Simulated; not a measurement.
# Electron–phonon scattering in TaP (I4_1md), part 2 of 4

Aim: how strongly do electrons couple to phonons in TaP (I4_1md), and what resistivity does that give?

DFT PBEsol, scalar-relativistic, plane waves, PAW.

So far. Step 2 (Relaxation): The largest force is now 8.1e-4 eV/Å and the largest stress component 0.023 GPa. Step 3 (Tight relaxation): The largest force is now 5.8e-4 eV/Å and the largest stress component 0.0020 GPa, small enough for phonons. The relaxed cell has a = 3.309, c = 11.279 Å (conventional setting).

## Step 4: Lattice stability: q 2×2×2, k 6×6×6

Before any scattering is computed, the phonons show whether the structure is a minimum.

File input.yaml:

```yaml
crystal:
  lattice:
    - [-1.6546807692, 1.6546807692, 5.6393364457]
    - [1.6546807692, -1.6546807692, 5.6393364457]
    - [1.6546807692, 1.6546807692, -5.6393364457]
  atoms:
    - { symbol: Ta, position: [0.7493715407, 0.2493715407, 0.5] }
    - { symbol: Ta, position: [0.9993715407, 0.9993715407, 0.0] }
    - { symbol: P, position: [0.1666304493, 0.6666304493, 0.5] }
    - { symbol: P, position: [0.4166304493, 0.4166304493, 0.0] }
kpoints:
  mp_grid: { grid: [6, 6, 6] }
hamiltonian:
  xc: pbesol
scf:
  occupations: { method: methfessel_paxton, width: 0.2 }
output:
  eigenvalues: true
phonons:
  method: dfpt
  qmesh: [2, 2, 2]
  temperatures: { t_max: 1000, t_step: 50 }
  qpath:
    path:
      - [[0.0, 0.0, 0.0], [0.0, 0.0, 0.5], [0.25, 0.25, 0.25], [0.0, 0.5, 0.0], [0.0, 0.0, 0.0], [0.5, 0.5, -0.5], [0.27152348, 0.72847652, -0.27152348]]
      - [[-0.27152348, 0.27152348, 0.27152348], [0.0, 0.0, 0.0]]
      - [[0.0, 0.0, 0.5], [-0.04304695, 0.04304695, 0.5]]
      - [[0.5, 0.5, -0.04304695], [0.5, 0.5, -0.5]]
    npoints: 10
```

The run is started by

```sh
> dft run input.yaml --threads 4 --pin off --max-ram 10240MiB --backend cpu --events-out ev --progress --plain --runs-dir out
```

Numbers of over 12 decimals in the logs are rounded to 6 here.

The program printed:

```text
Warning: phonons: the dynamical matrix that this run interpolates holds no multipole term above the dipole-dipole one, and a site of this crystal is no centre of inversion, so its interpolated transverse optical and acoustic branches and sound speeds can stay off near Gamma, and the density of states and the thermodynamics with them. What a run solves at a wave vector of phonons.qpoints, Gamma apart, where the deck admits one, is free of this, and under fd what a larger phonons.supercell samples
[...]
Crystal: 4 atoms, lattice volume = 61.761 Å³
Basis set: ecut = 420 eV, 1215 PW (Γ), exchange–correlation on 96×96×96 points (8 copies of the dense FFT grid, shifted against one another)
Bands: 22, of which v1, the nominal top of the filled ones, is band 18 counted from 1 (17 counted from 0)
Symmetry: 8 space group operations
k-points: 30 of 216 (time reversal used)
[...]
SCF iter   1: F=—  HF=-21097.191955 eV  |F-HF|=—  |Δ(HF+E_count)|=         —  Δρ=7.46e-3  dr2=1.85e-2  ethr=1.77e-3  ⟨swp⟩=5.1  Hψ=3144  notcnv=0
[...]
SCF iter   8: F=-21097.190306 eV  HF=-21097.190306 eV  |F-HF|=3.64e-12  |Δ(HF+E_count)|=  3.64e-12  S|Δr|=    0.00e0  Δρ=7.80e-8  dr2=1.61e-12  ethr=1.00e-12  ⟨swp⟩=6.1  Hψ=3165  notcnv=0
SCF 1 converged in 8 iterations: F = -21097.190306 eV  dr2 = 1.61e-12
[...]
SCF iter   1: F=—  HF=-21097.190321 eV  |F-HF|=—  |Δ(HF+E_count)|=         —  Δρ=1.55e-7  dr2=1.40e-11  ethr=1.66e-8  ⟨swp⟩=4.1  Hψ=5520  notcnv=0
eigensolver tolerance schedule: the retry pair's looser diagonalisation over-reported the residual by 427612.98 of it (diagonalisation noise at an unbounded share of the residual, at the tolerance the schedule requests for it); recorded, not acted on — ethr = c·dr2/N_el stays at c = 1.0e-1
[...]
SCF iter   2: F=—  HF=-21097.190306 eV  |F-HF|=—  |Δ(HF+E_count)|=   1.45e-5  S|Δr|=    0.00e0  Δρ=1.05e-7  dr2=9.83e-12  ethr=1.00e-12  ⟨swp⟩=2.7  Hψ=2645  notcnv=0
SCF iter   3: F=-21097.190306 eV  HF=-21097.190306 eV  |F-HF|=3.64e-12  |Δ(HF+E_count)|=  3.64e-12  S|Δr|=    0.00e0  Δρ=6.04e-8  dr2=2.53e-12  ethr=1.00e-12  ⟨swp⟩=1.0  Hψ=1440  notcnv=0
SCF 2 converged in 3 iterations: F = -21097.190306 eV  dr2 = 2.53e-12
k-points: 68 of 216 (irreducible under 2 space group operations, time reversal used)
[...]
SCF iter   7: F=-21097.190989 eV  HF=-21097.190989 eV  |F-HF|=1.09e-11  |Δ(HF+E_count)|=  2.91e-11  Δρ=6.20e-8  dr2=1.20e-12  ethr=1.00e-12  ⟨swp⟩=3.8  Hψ=4538  notcnv=0
SCF 3 converged in 7 iterations: F = -21097.190989 eV  dr2 = 1.20e-12
NSCF: frozen V_eff on 68 k-points
[...]
DFPT response loops at q = (0, 0, 0) (fractional): preconditioner auto → Kerker (q_TF=auto, 2.494 Å⁻¹) (partly filled bands, converged f_vac=0.000); β = 1.00, the filter's whole step (`scf.mixing.beta` (0.50) is not read by the response loops under this deck's `scf.mixing.preconditioner`; to damp them name `kerker` or `kerker_dos`, under which they read `scf.mixing.beta`, and type it under 1.00, their step now; both keys bind the ground state too); Broyden in place of MSR1
[...]
SCF converged after 8 iterations
Stability not checked: this state was not tested for a lower state beside it, because cold or Methfessel-Paxton smearing, or corrected tetrahedra, fill the levels in a way that the test cannot read (fill_not_monotonic; see scf.lower_state_search)
Free energy (F): -21097.190306 eV
[...]
Internal energy: -21097.191131 eV  (E = F + TS)
E sigma→0 (E₀):  -21097.190513 eV
Entropy (-TS):   0.000824 eV (0.206 meV/atom)
Fermi energy:    16.204504 eV
Step filling:    the computed levels leave a gap of 0.1272 eV = 0.6 smearing widths at the electron count; against every level under it full and every level over it empty, smearing changes F+E_penalty+E_count by +0.696 meV and its σ→0 estimate by +0.490 meV
[...]
--- Band table (eV; the first three rows and the last of 30) ---
  k-point 0: bands = [... 14 lower, 13.7074, 14.2503, 14.6345, 14.6345, 17.2886, 18.2876, 18.9117, 19.5472]
  k-point 1: bands = [... 14 lower, 13.0674, 14.3452, 15.1928, 15.3311, 16.6159, 16.6931, 18.6468, 19.6992]
  k-point 2: bands = [... 14 lower, 12.3392, 13.3702, 15.1166, 15.5258, 17.3726, 18.5713, 18.6191, 20.3704]
  k-point 29: bands = [... 14 lower, 13.2204, 13.2204, 15.3921, 15.3921, 17.7479, 17.7479, 19.1395, 19.1395]
--- Phonons (Γ-DFPT): 6 representative perturbations + reference (Σ response iterations 18) ---
  ASR residual: 2.837e-5 → 0.000e0 eV/Å²; symmetrization residual: 2.646e-6 eV/Å²
  ASR residual per site (eV/Å²): 1.24e-5 1.24e-5 2.84e-5 2.84e-5
  Γ frequencies (cm⁻¹): 0.00 0.00 0.00 141.74 141.74 184.67 333.32 333.32 361.22 361.22 372.29 406.93
--- Phonons (arbitrary-q DFPT): 4 irreducible q on the 2×2×2 mesh ---
  q = [0.0000, 0.0000, 0.0000] (star 1, of the zone-centre solve; hermiticity 2.92e-7, symmetrization 1.46e-14): -0.00 -0.00 0.00 141.74 141.74 184.67 333.32 333.32 361.22 361.22 372.29 406.93
  q = [0.0000, 0.0000, -0.5000] (star 2, 6 solved perturbations on 68 of 216 k-point pairs; hermiticity 2.41e-7, symmetrization 9.75e-14): 127.87 127.87 143.15 143.15 158.40 158.40 357.07 357.07 380.08 380.08 414.47 414.47
[...]
sum rule: each row above includes the acoustic sum rule's correction from the zone centre's row sums; it moved no ω² by more than (0.50 cm⁻¹)²
  mesh force constants: q→R imaginary residual 1.12e-17; ASR residual 2.837e-5 → 0.000e0 eV/Å²; symmetrization residual 1.421e-14 eV/Å²
  interpolated dispersion: 94 rows × 12 modes
  density of states and harmonic sums: on the 20×20×26 q-mesh, interpolated from the force constants of a 2×2×2 supercell (no non-analytic term)
  largest difference from the sums on the solved wave vectors: F 7.16e-2 eV, S 1.04e-4 and C_V 3.23e-5 eV/K
  zero-point energy: 0.191277 eV/cell   skipped modes (ω ≤ 0): 3   left out of the sums: 2.40e-5 of the cell's modes: C_V's classical limit lies that fraction below 3 k_B per atom; for a crystal, a wire or a layer, F and S can be off by more, and a phonons.interpolated_qmesh denser along its periods is the remedy for the sampling
```

Run time: 2 min. Hardware: 4 threads of Arm Neoverse V2, shared host; peak memory 0.79 GiB.

Reading the cycles: dr2 is the Hartree energy of the density residual (eV), the measure of convergence; HF is the Harris–Foulkes estimate of the energy, which meets the free energy F at convergence.

This step gave:

* gap by band count: 0.1272 eV
* metallic on mesh: no
* gap on the k-mesh: 0.1272 eV
* direct gap on mesh: 0.1272 eV
* VBM k: 0.1667, -0.3333, 0.3333
* CBM k: 0.1667, -0.3333, 0.3333
* zero point energy: 0.1913 eV/cell
* share of imaginary modes in the plain interpolation between solved wavevectors: 0
* highest frequency, solved or plainly interpolated: 434.8 cm⁻¹
* Debye temperature (second moment): 526 K

Solved on the 2×2×2 mesh alone; all other wavevectors are interpolated. Phonon branches along the path, in cm⁻¹:

```csv
point,branch 1,branch 2,branch 3,branch 4,branch 9,branch 10,branch 11,branch 12
Γ,0,0,0,142,361,361,372,407
halfway,110,113,148,156,358,384,398,411
X,128,128,143,143,380,380,414,414
halfway,128,128,144,144,380,380,414,414
P,128,128,144,144,380,380,414,414
halfway,132,139,146,150,368,381,403,425
N,125,143,152,163,369,383,391,435
halfway,86,108,130,143,360,376,390,407
Γ,0,0,0,142,361,361,372,407
halfway,48,48,72,135,367,367,374,399
M,75,75,124,124,374,374,383,383
halfway,102,109,121,147,368,378,381,402
S,124,131,161,164,372,379,391,434
jump to S0,124,131,161,164,372,379,391,434
halfway,93,113,133,146,360,377,390,410
Γ,0,0,0,142,361,361,372,407
jump to X,128,128,143,143,380,380,414,414
halfway,128,128,144,144,380,380,414,414
R,128,128,144,144,379,379,414,414
jump to G,128,128,144,144,379,379,414,414
halfway,121,121,132,132,369,369,402,402
M,75,75,124,124,374,374,383,383
```

Lowest modes at the softest wavevector of the mesh. Modes at q = (0.500, 0.500, 0.500), with each element's share of the kinetic energy:

```csv
mode,frequency (cm⁻¹),Ta %,P %
1,75.0,88,12
2,75.0,88,12
3,123.5,90,10
4,123.5,90,10
5,130.7,94,6
6,130.7,94,6
```

Displacements in mode 1 (75.0 cm⁻¹), the largest set to 1, in the home cell:
```
Ta1  0.00 -1.00  0.00
Ta2  0.00  0.88  0.00
P3   0.00 -0.79  0.00
P4   0.00 -0.93  0.00
```

Displacements in mode 6 (130.7 cm⁻¹), the largest set to 1, in the home cell (x, y, z of the real part, then of the imaginary part):
```
Ta1  0.00  0.00 -0.99  0.00  0.00 -0.16
Ta2  0.00  0.00  0.50  0.00  0.00 -0.31
P3   0.00  0.00 -0.18  0.00  0.00 -0.21
P4   0.00  0.00 -0.67  0.00  0.00  0.06
```

Among the solved wavevectors the lowest mode, translations apart, is 75 cm⁻¹, so these are real on this k mesh.

(Continued in part 3 of 4.)

[Logs are printed without paths, hosts, clocks, repeated set-up lines and the standing remarks that a program may print on its own settings, such as how far it seeks lower states.]

[Hosts, paths, dates, database ids (printed as entryN), source tags and the programs' standing remarks are cut or masked in the printed files.]
